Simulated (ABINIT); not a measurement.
# A GW chain in ABINIT: AlAs (F-43m), part 3 of 3

How does a plane-wave GW calculation on AlAs (F-43m) run from the first input to the gap?

ABINIT 10.8.3; PBE and many-body steps on it, plane waves. Known limits of the many-body steps: not at the basis limit; exchange with frozen shells missing; screening head approximate; coarse k mesh.

So far. Step 4 (Empty states on the mesh, 4×4×4 mesh, 68 bands): On this mesh the gap is 1.337 eV. Step 5 (Screening, 4×4×4 mesh, 62 bands, screening to 98 eV): Local fields lower ε∞ by 11 %. On a Γ-centred mesh this coarse the value itself is usually too large, while a short band sum pulls it down.

## Step 6: Self-energy, 4×4×4 mesh, 62 bands, screening to 98 eV

The self-energy is evaluated for the states that the input lists, and the levels follow from it, in one-shot runs by the linearised quasiparticle equation.

This step: G0W0 on PBE with spin-orbit coupling, plane waves, norm-conserving pseudopotentials.

Contents of run.abi:

```
acell 3*1.0 Angstrom
rprim 
  0.000000000000 2.830400000000 2.830400000000
  2.830400000000 0.000000000000 2.830400000000
  2.830400000000 2.830400000000 -0.000000000000
ntypat 2
znucl 13 33
natom 2
typat 1 2
xred 
  0.000000000000 0.000000000000 0.000000000000
  0.250000000000 0.250000000000 0.250000000000
pp_dirpath "pseudos"
pseudos "Al.upf, As.upf"
ecut 38
nspinor 2
ngkpt 4 4 4
nshiftk 1
shiftk 0 0 0
kptopt 1
chksymbreak 0
istwfk *1
occopt 1
irdwfk 1
optdriver 4
nband 62
gwcalctyp 0
ecutsigx 38
symsigma 0
nkptgw 2
kptgw 
  0.0000000000 0.0000000000 0.0000000000
  0.5000000000 0.5000000000 0.0000000000
bdgw 
  15 22
  15 22
ecuteps 3.6
irdscr 1
ppmodel 1
indata_prefix "in"
outdata_prefix "out"
tmpdata_prefix "tmp"
```

Command:

```
$ OMP_NUM_THREADS=1 mpirun -n 4 abinit run.abi > log
```

Numbers of over 12 decimals in the logs are rounded to 6 here.

Output:

```text
.Version 10.8.3 of ABINIT. v10.8.2 released Aug 2026.

 Symmetries : space group F-4 3 m (#216); Bravais cF (face-center cubic)
[... echo of the input left out ...]
== DATASET  1 ==================================================================
-   mpi_nproc: 4, omp_nthreads: 1 (-1 if OMP is not activated)

--- !DatasetInfo
iteration_state: {dtset: 1, }
dimensions: {natom: 2, nkpt: 8, mband: 62, nsppol: 1, nspinor: 2, nspden: 1, mpw: 3479, }
cutoff_energies: {ecut:  38.0, pawecutdg:  -1.0, }
electrons: {nelect:   1.80000000E+01, charge:   0.00000000E+00, occopt:   1.00000000E+00, tsmear:   1.00000000E-02, }

 SIGMA: Calculation of the GW corrections

 Based on a program developped by R.W. Godby, V. Olevano, G. Onida, and L. Reining.
 Incorporated in ABINIT by V. Olevano, G.-M. Rignanese, and M. Torrent.
.Using double precision arithmetic ; gwpc =  8

[... cell and pseudopotentials left out ...]
--------------------------------------------------------------------------------

 ==== K-mesh for the wavefunctions ====
 Number of points in the irreducible wedge :     8
[... list of points left out ...]
 Together with 24 symmetry operations and time-reversal symmetry
 yields    64 points in the full Brillouin Zone.

 ==== Q-mesh for screening function ====
 Number of points in the irreducible wedge :     8
[... list of points left out ...]
 Together with 24 symmetry operations and time-reversal symmetry
 yields    64 points in the full Brillouin Zone.

 vcoul_init : cutoff-mode = AUXILIARY_FUNCTION
 q-points for optical limit:   1
     1)      0.000010    0.000020    0.000030
 setmesh: FFT mesh size selected  =    45x   45x   45
          total number of points  =        91125

 Number of electrons calculated from density =   18.0000; Expected =   18.0000
 average of density, n =  0.058817
 r_s =    1.5952
 omega_plasma =   23.3941 [eV]

 === KS Band Gaps ===
  >>>> For spin  1
   Minimum direct gap =   1.9484 [eV], located at k-point      :   0.0000  0.0000  0.0000
   Fundamental gap    =   1.3373 [eV], Top of valence bands at :   0.0000  0.0000  0.0000
                                       Bottom of conduction at :   0.5000  0.5000  0.0000
 SIGMA fundamental parameters:
 PLASMON POLE MODEL  1
 number of plane-waves for SigmaX                 3479
 number of plane-waves for SigmaC and W            113
 number of plane-waves for wavefunctions          3479
 number of bands                                    62
 number of independent spin polarizations            1
 number of spinorial components                      2
 number of k-points in IBZ                           8
 number of q-points in IBZ                           8
 number of symmetry operations                      24
 number of k-points in BZ                           64
 number of q-points in BZ                           64
 number of frequencies for dSigma/dE                 9
 frequency step for dSigma/dE [eV]                0.25
 number of omega for Sigma on real axis              0
 max omega for Sigma on real axis  [eV]           0.00
 zcut for avoiding poles [eV]                     0.10

 EPSILON^-1 parameters (SCR file):
 dimension of the eps^-1 matrix on file            113
 dimension of the eps^-1 matrix used               113
 number of plane-waves for wavefunctions          3479
 number of bands                                    62
 number of q-points in IBZ                           8
 number of frequencies                               2
 number of real frequencies                          1
 number of imag frequencies                          1

 matrix elements of self-energy operator (all in [eV])

 Perturbative Calculation

--- !SelfEnergy_ee
iteration_state: {dtset: 1, }
kpoint     : [   0.000,    0.000,    0.000, ]
spin       : 1
KS_gap     :    1.948
QP_gap     :    2.960
Delta_QP_KS:    1.011
data: !SigmaeeData |
     Band     E0 <VxcDFT>   SigX SigC(E0)      Z dSigC/dE  Sig(E)    E-E0       E
       15   3.672 -12.452 -15.208   2.064   0.788  -0.269 -12.997  -0.545   3.127
       16   3.672 -12.452 -15.210   2.065   0.788  -0.269 -12.998  -0.545   3.127
       17   3.672 -12.452 -15.206   2.063   0.788  -0.269 -12.996  -0.544   3.128
       18   3.672 -12.452 -15.204   2.062   0.788  -0.269 -12.996  -0.543   3.129
       19   5.621 -11.480  -7.544  -3.347   0.794  -0.259 -11.012   0.468   6.088
       20   5.621 -11.480  -7.544  -3.348   0.794  -0.259 -11.012   0.468   6.088
       21   7.845  -9.423  -4.866  -3.764   0.787  -0.271  -8.799   0.624   8.469
       22   7.845  -9.423  -4.865  -3.766   0.787  -0.271  -8.799   0.624   8.469

--- !SelfEnergy_ee
iteration_state: {dtset: 1, }
kpoint     : [   0.500,    0.500,    0.000, ]
spin       : 1
KS_gap     :    3.547
QP_gap     :    4.514
Delta_QP_KS:    0.967
data: !SigmaeeData |
     Band     E0 <VxcDFT>   SigX SigC(E0)      Z dSigC/dE  Sig(E)    E-E0       E
       15   1.337 -11.270 -14.693   2.568   0.770  -0.299 -11.928  -0.659   0.679
       16   1.337 -11.270 -14.692   2.567   0.770  -0.298 -11.928  -0.659   0.679
       17   1.463 -11.179 -14.542   2.507   0.771  -0.296 -11.839  -0.660   0.803
       18   1.463 -11.179 -14.542   2.508   0.771  -0.296 -11.839  -0.660   0.802
       19   5.009  -8.295  -4.577  -3.336   0.803  -0.246  -7.988   0.307   5.316
       20   5.009  -8.295  -4.577  -3.336   0.803  -0.246  -7.988   0.307   5.316
       21   5.874  -8.965  -5.076  -3.295   0.801  -0.249  -8.489   0.475   6.350
       22   5.874  -8.965  -5.076  -3.295   0.801  -0.249  -8.489   0.475   6.350

== END DATASET(S) ==============================================================
================================================================================

 -outvars: echo values of variables after computation  --------
           etotal      0.0000000000E+00
            nband          62
             nkpt           8
          spgroup         216
 [... the other variables as echoed above ...]

 Calculation completed.
```

Elapsed: 45 s, on 4 MPI ranks of Arm Neoverse V2, shared host; peak memory 1.2 GiB; 3 min of CPU time.

This step gave:

```
G0W0 gap on the points computed              : 2.187 eV
starting gap on the mesh                     : 1.337 eV
k of the valence top                         : 0, 0, 0
k of the conduction bottom                   : 0.5, 0.5, 0
Z at the valence top                         : 0.788
Z at the conduction bottom                   : 0.803
least direct G0W0 gap on the computed points : 2.959 eV
```

The gap on the mesh goes from 1.34 eV to 2.19 eV, a correction of +0.85 eV.

Limits: finite bands, cutoff and mesh; exchange with frozen shells missing; screening head approximate; coarse k mesh. v1 is the top filled band, c1 the lowest empty one. The levels before and after the correction (eV, zero at the valence-band top of each column):

```csv
,conduction bottom,valence top
Kohn-Sham,1.34,0.00
G0W0,2.19,0.00
```

```csv
,level,energy (eV)
Kohn-Sham,Γ v3-v1,0.000
Kohn-Sham,Γ c1-c2,1.948
Kohn-Sham,Γ c3,4.173
Kohn-Sham,(0.5 0.5 0) v3,-2.335
Kohn-Sham,(0.5 0.5 0) v2-v1,-2.210
Kohn-Sham,(0.5 0.5 0) c1-c2,1.337
Kohn-Sham,(0.5 0.5 0) c3,2.202
G0W0,Γ v3-v1,-0.002
G0W0,Γ c1-c2,2.959
G0W0,Γ c3,5.340
G0W0,(0.5 0.5 0) v3,-2.450
G0W0,(0.5 0.5 0) v2-v1,-2.326
G0W0,(0.5 0.5 0) c1-c2,2.187
G0W0,(0.5 0.5 0) c3,3.221
```

## Step 7: Where the time went

Times are wall times on 4 MPI ranks of Arm Neoverse V2, shared host, good to a factor of about two.

```csv
step,time,share,memory (GiB)
ground state,40 s,21 %,0.38
bands along the symmetry lines,42 s,23 %,0.38
empty states on the mesh,30 s,16 %,0.36
screening,28 s,15 %,0.96
self-energy,45 s,24 %,1.2
```

## Step 8: What came out

| Item | Value |
| --- | --- |
| PBE gap | 1.34 eV, indirect |
| G0W0 gap on the mesh | 2.19 eV |
| GW settings | 4×4×4 mesh, 62 bands, screening to 98 eV, Godby-Needs plasmon pole |
| known limits | not at the basis limit; exchange with frozen shells missing; screening head approximate; coarse k mesh |

What this shows: G0W0 moves the gap on the mesh from 1.34 eV to 2.19 eV (+0.85 eV), with Z of 0.79 and 0.80 at the edges. Local fields lower the RPA ε∞ on this mesh from 15.62 to 13.86; a Γ-centred mesh this coarse tends to raise both, most where the direct gap is narrow, while a short band sum lowers them. Only 2 of the mesh's irreducible points were corrected, so a valley elsewhere could overtake. Against experiment, by G0W0@PBE: the direct gap of 2.96 eV lies −0.06 eV from the measured 3.018 eV (direct, 300 K, quoted 2023). An exciton line or allowed optical edge lies below the quasiparticle gap by the binding energy; a forbidden edge can push the onset above it. The calculation has static nuclei and no excitons; a measured gap holds zero-point and thermal motion, which mostly lowers it. Bands and cutoff are finite, so the gap is not at the basis limit. The miss can reach some tenths of an eV and take either sign; the mesh is an error of its own. In the G0W0 run levels were corrected at 2 k points alone, so a gap called «on the mesh» is the least over those, and an edge elsewhere would be missed. The 4×4×4 mesh is coarse for this cell, which bears on the long-range parts of exchange and screening. The norm-conserving file of at least one element keeps a d shell over frozen s and p shells of the same row. Exchange with those shells is missing from the self-energy, an error of 0.3 to 0.9 eV in cases checked, whose sign depends on which edge lies on those atoms. The long-wavelength limit of the screening leaves out the non-local commutator, which shifts ε∞.

[Paths, hosts, dates, memory and timing lines, banners, echoed tables and standing remarks are left out of the program output.]

[Logs are printed without paths, hosts, clocks, repeated set-up lines and the standing remarks that a program may print on its own settings, such as how far it seeks lower states.]

[Runs of the session that timed out or met a known fault of the program may be left out.]

[Hosts, paths, dates, database ids (printed as entryN), source tags and the programs' standing remarks are cut or masked in the printed files.]

[G0W0 gaps are taken among the corrected bands and points alone; a level outside them can change the order at an edge.]

[Where the unnamed code stands beside ABINIT at settings called matched, ABINIT's density can come from a denser mesh and the files from another edition; pairs whose starting gaps differed by over 0.03 eV were left out, so agreement reads better than it is.]
